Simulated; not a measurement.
# H4C2SeSO2 (Pc): band gap by G0W0 on PBE, part 3 of 4

Aim: the quasiparticle gap of H4C2SeSO2 (Pc), starting from PBE.

PBE, then G0W0 on it, plane waves, PAW. Known limits of the many-body steps: finite bands, screening cutoff and k mesh; no spin-orbit coupling in G0W0.

So far. Step 3 (Bands along the symmetry lines): Over mesh and path the gap is 2.989 eV, from k = (-0.500, 0.500, 0.000) to k = (-0.500, 0.000, 0.000). The least direct gap found is 3.203 eV, at k = (-0.500, 0.450, 0.000).

### Step 4. The quasiparticle correction

G0W0 replaces the xc potential by a self-energy built once from the orbitals of the start. Levels are corrected in the window of bands that the input names, at points of the mesh.

This step: G0W0 on PBE, plane waves, PAW; PAW set soft_1.

input.yaml

```yaml
crystal:
  lattice:
    - [5.6201, 0.0, 0.0]
    - [0.0, 5.429, 0.0]
    - [-4.1064155037, 0.0, 7.782155437]
  atoms:
    - { symbol: H, position: [0.9903275064, 0.7473635647, 0.4660418871] }
    - { symbol: H, position: [0.9903275064, 0.2526364353, 0.9660418871] }
    - { symbol: H, position: [0.9526666536, 0.4949916995, 0.3188623577] }
    - { symbol: H, position: [0.9526666536, 0.5050083005, 0.8188623577] }
    - { symbol: H, position: [0.3242621606, 0.9254302466, -0.0008390993] }
    - { symbol: H, position: [0.3242621606, 0.0745697534, 0.4991609007] }
    - { symbol: H, position: [0.4578783155, 0.1133202744, 0.1941292844] }
    - { symbol: H, position: [0.4578783155, 0.8866797256, 0.6941292844] }
    - { symbol: C, position: [0.8719629278, 0.6686019466, 0.3380623345] }
    - { symbol: C, position: [0.8719629278, 0.3313980534, 0.8380623345] }
    - { symbol: C, position: [0.4713629967, 0.9401030733, 0.1349322238] }
    - { symbol: C, position: [0.4713629967, 0.0598969267, 0.6349322238] }
    - { symbol: Se, position: [0.4847737869, 0.6468803937, 0.274117174] }
    - { symbol: Se, position: [0.4847737869, 0.3531196063, 0.774117174] }
    - { symbol: S, position: [0.8080090367, 0.8871242417, 0.1698405285] }
    - { symbol: S, position: [0.8080090367, 0.1128757583, 0.6698405285] }
    - { symbol: O, position: [0.9794800703, 0.1049310127, 0.2322299963] }
    - { symbol: O, position: [0.9794800703, 0.8950689873, 0.7322299963] }
    - { symbol: O, position: [0.8018265455, 0.7599013105, 0.0217933131] }
    - { symbol: O, position: [0.8018265455, 0.2400986895, 0.5217933131] }
kpoints:
  mp_grid: { grid: [4, 4, 2] }
hamiltonian:
  xc: pbe
  pseudopotentials: { kind: paw, paw: { folder: soft_1 } }
scf:
  occupations: { method: fixed }
gw:
  n_empty_bands: 1091
  ecut_chi: 160.0
  qp_bands: [v4, c4]
  qp_kpoints: band_edges
  screening: { model: contour_deformation }
```

The run is started by

```bash
$ dft run input.yaml --threads 2 --pin off --max-ram 92160MiB --backend cuda --events-out ev --progress --plain --runs-dir out --devices 1 --max-vram 13GiB
```

Numbers of over 12 decimals in the logs are rounded to 6 here.

Output:

```text
GPUs: using 1 of 1 available (devices: 1).
[...]
GPU FFT provider: cuFFT
GPU libraries: cuBLAS 13.8.2, cuFFT 12.4.0, cuSOLVER 12.3.4
Crystal: 20 atoms, lattice volume = 237.445 Å³
Basis set: ecut = 420 eV, 4629 PW (Γ)
Bands: 66, of which v1, the nominal top of the filled ones, is band 46 counted from 1 (45 counted from 0)
Symmetry: 2 space group operations
[...]
k-points: 18 of 32 (time reversal used)
[...]
GPU buffer pool allocated for 96000 grid points (all kernels)
[...]
SCF iter   1: F=—  HF=-16149.987392 eV  |F-HF|=—  |Δ(HF+E_count)|=         —  Δρ=1.12e-1  dr2=3.66e1  ethr=3.10e-3  ⟨swp⟩=4.3  Hψ=4398  notcnv=0  defer=320
[...]
SCF iter  11: F=-16138.448997 eV  HF=-16138.448997 eV  |F-HF|=2.34e-8  |Δ(HF+E_count)|=   4.68e-7  Δρ=2.42e-6  dr2=2.00e-8  ethr=1.09e-10  ⟨swp⟩=14.8  Hψ=7134  notcnv=0
SCF 1 converged in 11 iterations: F = -16138.448997 eV  dr2 = 2.00e-8
[...]
the band table was solved once the SCF had ended and its energy, with any forces and stress, was formed, with the checks that follow a solve (4798 applications of the Hamiltonian). They found nothing against the state; the energy, forces and stress were not computed again (output.eigenvalues in the input reference)
[...]
G₀W₀ screening: q 1/18
[... further progress lines ...]
[...]
SCF converged after 11 iterations
Free energy (F): -16138.448997 eV
[...]
Internal energy: -16138.448997 eV  (E = F + TS)
E sigma→0 (E₀):  -16138.448997 eV
Fermi energy:    2.908312 eV
[...]
--- Band table (eV; the first three rows and the last of 18) ---
  k-point 0: bands = [... 42 lower, 0.8836, 0.9296, 2.2946, 2.3480, 6.5918, 6.8526, 7.3981, 7.4753, ... 16 higher]
  k-point 1: bands = [... 42 lower, 0.8758, 0.8758, 2.3574, 2.3574, 6.5990, 6.5990, 7.4324, 7.4324, ... 16 higher]
  k-point 2: bands = [... 42 lower, 0.7479, 0.9595, 2.3881, 2.6087, 6.3550, 6.7809, 7.3801, 7.5481, ... 16 higher]
  k-point 17: bands = [... 42 lower, 0.7024, 0.7024, 2.6527, 2.6527, 6.1250, 6.1250, 6.8595, 6.8595, ... 16 higher]
--- G₀W₀: contour deformation, 6 samples at zero and on the imaginary axis and 2 off it, 32 q-points, 1091 empty bands' worth ---
  eigenvalues of the whole cell's RPA ε∞ on this k-mesh (on a slab, of 1 + 4πα/V) = 2.6326, 2.7781, 3.0049; static W/v taken at q = 0 is 0.356792
  bands read: the sum over 1137 bands ends inside a degenerate multiplet in 6 slots, whose members it reads at an even weight; the widest, k=1: bands 1137 to 1138 (counted from 1) at 1/2 each
  gw.qp_kpoints: band_edges: 17 of 18 stored k-points solved, in 1 pass; an edge of the gap read off the rows below is read off those points alone
    valence top: of the k-points left out ik 6 came nearest to being solved in a further pass, in band 46 (counted from 1, as in the quasiparticle table): it holds the edge there only if its correction is more favourable than any solved in that band by at least 0.500 eV; those differ by 0.045 eV
    conduction bottom: of the k-points left out ik 6 came nearest to being solved in a further pass, in band 47 (counted from 1, as in the quasiparticle table): it holds the edge there only if its correction is more favourable than any solved in that band by at least 0.551 eV; those differ by 0.100 eV
    ik  band        ε_KS         Σx   Σc(E_QP)       V_xc       Z   E_QP_lin       E_QP  E_QP is
     0    43      0.8836   -22.8439     3.0414   -18.4638  0.7785    -0.4790    -0.4551  root
     0    44      0.9296   -23.5467     3.2500   -18.9475  0.7761    -0.4444    -0.4195  root
     0    45      2.2946   -17.3679     1.8978   -13.7627  0.7974     0.5381     0.5872  root
     0    46      2.3480   -17.4516     1.8764   -13.8804  0.7971     0.6036     0.6533  root
     0    47      6.5918    -9.4307    -3.8762   -14.4402  0.8082     7.7394     7.7251  root
     0    48      6.8526    -9.6586    -4.0359   -14.8875  0.8031     8.0632     8.0456  root
     0    49      7.3981    -8.5984    -4.3533   -14.1686  0.8102     8.6335     8.6150  root
     0    50      7.4753    -8.5315    -4.4024   -14.1484  0.8094     8.7096     8.6897  root
     1    43      0.8758   -22.9390     3.0689   -18.5197  0.7782    -0.4993    -0.4746  root
     1    44      0.8758   -22.9390     3.0689   -18.5197  0.7782    -0.4993    -0.4746  root
     1    45      2.3574   -17.5178     1.8917   -13.9251  0.7973     0.6069     0.6565  root
     1    46      2.3574   -17.5178     1.8917   -13.9251  0.7973     0.6069     0.6565  root
     1    47      6.5990    -9.3415    -3.8373   -14.2957  0.8094     7.7295     7.7157  root
     1    48      6.5990    -9.3415    -3.8373   -14.2957  0.8094     7.7295     7.7157  root
     1    49      7.4324    -8.4789    -4.3677   -14.0515  0.8097     8.6563     8.6373  root
     1    50      7.4324    -8.4789    -4.3677   -14.0515  0.8097     8.6563     8.6373  root
     2    43      0.7479   -23.0144     3.1634   -18.4899  0.7760    -0.6395    -0.6132  root
     2    44      0.9595   -23.4064     3.2042   -18.8558  0.7770    -0.4113    -0.3869  root
     2    45      2.3881   -17.5054     1.8751   -13.9346  0.7983     0.6443     0.6924  root
     2    46      2.6087   -17.7264     1.8025   -14.2417  0.7998     0.8830     0.9266  root
     2    47      6.3550    -9.0073    -3.7427   -13.8016  0.8143     7.4178     7.4065  root
     2    48      6.7809    -9.6632    -3.9763   -14.8100  0.8038     7.9680     7.9514  root
     2    49      7.3801    -8.5285    -4.3416   -14.0692  0.8117     8.5974     8.5792  root
     2    50      7.5481    -8.7253    -4.3815   -14.3353  0.8072     8.7974     8.7765  root
     3    43      0.8593   -23.1556     3.1468   -18.6532  0.7771    -0.5215    -0.4963  root
     3    44      0.8593   -23.1556     3.1468   -18.6532  0.7771    -0.5215    -0.4963  root
     3    45      2.5160   -17.6936     1.8498   -14.1569  0.7990     0.7839     0.8291  root
     3    46      2.5160   -17.6936     1.8498   -14.1569  0.7990     0.7839     0.8291  root
     3    47      6.5402    -9.3056    -3.8497   -14.2655  0.8100     7.6638     7.6504  root
     3    48      6.5402    -9.3056    -3.8497   -14.2655  0.8100     7.6638     7.6504  root
     3    49      7.4766    -8.5971    -4.3879   -14.2057  0.8087     8.7173     8.6972  root
     3    50      7.4766    -8.5971    -4.3879   -14.2057  0.8087     8.7173     8.6972  root
     4    43      0.7939   -24.7222     3.7543   -19.5853  0.7687    -0.6171    -0.5887  root
     4    44      0.8973   -22.8548     3.0529   -18.4498  0.7788    -0.4794    -0.4548  root
     4    45      2.5617   -17.8028     1.8369   -14.2820  0.7998     0.8340     0.8778  root
     4    46      2.8477   -18.0669     1.7539   -14.6458  0.8015     1.1413     1.1805  root
     4    47      6.2669    -8.9975    -3.7279   -13.7674  0.8148     7.3197     7.3088  root
     4    48      6.5835    -9.3339    -3.8311   -14.2690  0.8088     7.7011     7.6875  root
     4    49      7.4925    -8.5676    -4.4246   -14.2183  0.8105     8.7385     8.7185  root
     4    50      7.5587    -8.7382    -4.3194   -14.2760  0.8077     8.7981     8.7770  root
[...]
16    47      6.1160    -9.4271    -3.6283   -14.1477  0.8129     7.2200     7.2083  root
    16    48      6.1517    -8.6950    -3.7269   -13.4759  0.8184     7.2163     7.2057  root
    16    49      6.6411    -9.3919    -3.8711   -14.4057  0.8102     7.7979     7.7838  root
    16    50      6.8584    -8.5396    -4.0070   -13.6179  0.8163     7.9422     7.9297  root
    17    43      0.7024   -24.6539     3.7670   -19.4713  0.7691    -0.7432    -0.7132  root
    17    44      0.7024   -24.6539     3.7670   -19.4713  0.7691    -0.7432    -0.7132  root
    17    45      2.6527   -17.7487     1.7915   -14.2810  0.8007     0.9343     0.9764  root
    17    46      2.6527   -17.7487     1.7915   -14.2810  0.8007     0.9343     0.9764  root
    17    47      6.1250    -9.2865    -3.6531   -14.0166  0.8143     7.2133     7.2020  root
    17    48      6.1250    -9.2865    -3.6531   -14.0166  0.8143     7.2133     7.2020  root
    17    49      6.8595    -9.0584    -4.0497   -14.2674  0.8113     8.0339     8.0188  root
    17    50      6.8595    -9.0584    -4.0497   -14.2674  0.8113     8.0339     8.0188  root
```

Wall time 3 min (1 × NVIDIA H100 80GB HBM3 (shared by 6 runs) with 2 threads of AMD EPYC 7R13 (Zen 3), shared host); peak memory 6.3 GiB.

This step gave:

| Property | Result |
| --- | --- |
| bands summed | 1137 |
| RPA ε∞ on this mesh (eigenvalues) | 2.633, 2.778, 3.005 |
| plane waves in the screening matrix | 1083 |
| q-points in the mesh | 32 |
| G0W0 gap over the corrected points | 5.679 eV |
| k of the valence top | -0.5, -0.5, 0 |
| k of the conduction bottom | -0.5, 0, 0 |
| starting gap on the mesh | 2.989 eV |
| Z at the valence top | 0.8020 |
| Z at the conduction bottom | 0.8160 |
| least direct G0W0 gap over the corrected points | 5.954 eV |

Over 17 of 18 irreducible mesh points the G0W0 gap is 5.679 eV, from k = (-0.500, -0.500, 0.000) to k = (-0.500, 0.000, 0.000). The PBE gap of this run on the mesh is 2.989 eV. The two states that bound the G0W0 gap lie that far apart at the start, so the correction of the gap is 5.679 − 2.989 = +2.690 eV. The start of this run differs from the step before in mesh (6×4×4 and 4×4×2).

Labels follow the order of the start: v1 is the top filled band, c1 the lowest empty one; levels that stay degenerate share a row, the window can cut a multiplet, doubted levels are not marked in this list, bands outside the window were not corrected, and the list may be a part of the corrected levels. The levels before and after the correction (eV, zero at the valence-band top of each column):

|  | conduction bottom | valence top |
| --- | --- | --- |
| Kohn-Sham | 2.99 | 0.00 |
| G0W0 | 5.68 | 0.00 |

|  | level | occupation | energy (eV) |
| --- | --- | --- | --- |
| Kohn-Sham | (-0.5 0 0) v3 | 2 | -2.120 |
| Kohn-Sham | (-0.5 0 0) v2 | 2 | -0.701 |
| Kohn-Sham | (-0.5 0 0) v1 | 2 | -0.441 |
| Kohn-Sham | (-0.5 0 0) c1 | 0 | 2.989 |
| Kohn-Sham | (-0.5 0 0) c2 | 0 | 3.308 |
| Kohn-Sham | (-0.5 0 0) c3 | 0 | 3.813 |
| Kohn-Sham | (-0.5 -0.5 0) v3 | 2 | -2.172 |
| Kohn-Sham | (-0.5 -0.5 0) v2 | 2 | -0.388 |
| Kohn-Sham | (-0.5 -0.5 0) v1 | 2 | 0.000 |
| Kohn-Sham | (-0.5 -0.5 0) c1 | 0 | 3.208 |
| Kohn-Sham | (-0.5 -0.5 0) c2 | 0 | 3.243 |
| Kohn-Sham | (-0.5 -0.5 0) c3 | 0 | 3.733 |
| G0W0 | (-0.5 0 0) v3 | 2 | -1.860 |
| G0W0 | (-0.5 0 0) v2 | 2 | -0.750 |
| G0W0 | (-0.5 0 0) v1 | 2 | -0.466 |
| G0W0 | (-0.5 0 0) c1 | 0 | 5.679 |
| G0W0 | (-0.5 0 0) c2 | 0 | 6.002 |
| G0W0 | (-0.5 0 0) c3 | 0 | 6.630 |
| G0W0 | (-0.5 -0.5 0) v3 | 2 | -1.923 |
| G0W0 | (-0.5 -0.5 0) v2 | 2 | -0.412 |
| G0W0 | (-0.5 -0.5 0) v1 | 2 | 0.000 |
| G0W0 | (-0.5 -0.5 0) c1 | 0 | 5.956 |
| G0W0 | (-0.5 -0.5 0) c2 | 0 | 5.954 |
| G0W0 | (-0.5 -0.5 0) c3 | 0 | 6.532 |

The parts of the quasiparticle energy for the two states that bound the G0W0 gap, in eV on the run's own scale (QP = start + Σx + Σc − Vxc, with Σc at the quasiparticle energy):

| edge | k | band | start | Σx | Σc | Vxc | Z | QP |
| --- | --- | --- | --- | --- | --- | --- | --- | --- |
| valence top | (-0.500, -0.500, 0.000) | 46 | 2.908 | −18.124 | 1.728 | −14.740 | 0.802 | 1.252 |
| conduction bottom | (-0.500, 0.000, 0.000) | 47 | 5.897 | −9.244 | −3.550 | −13.827 | 0.816 | 6.931 |

(Part 3 of 4 ends here.)

[Paths, hosts, dates, memory and timing lines, banners, echoed tables and standing remarks are left out of the program output.]

[Logs are printed without paths, hosts, clocks, repeated set-up lines and the standing remarks that a program may print on its own settings, such as how far it seeks lower states.]

[Runs of the session that timed out or met a known fault of the program may be left out.]

[Cells called generated may have been cut or substituted from an entry of the Crystallography Open Database or the Materials Project.]

[Hosts, paths, dates, database ids (printed as entryN), source tags and the programs' standing remarks are cut or masked in the printed files.]

[Where an RPA ε∞ is given, it is that of the G0W0 mesh and is not shown converged in it. Names of k-points follow the symmetry that the program found, which can be lower than the space group named. Band edges on a path are those of the sampled points; other points can move an edge, and change direct to indirect where valleys lie close.]

[Hybrid gaps are those of their k-mesh and are not shown converged in it.]
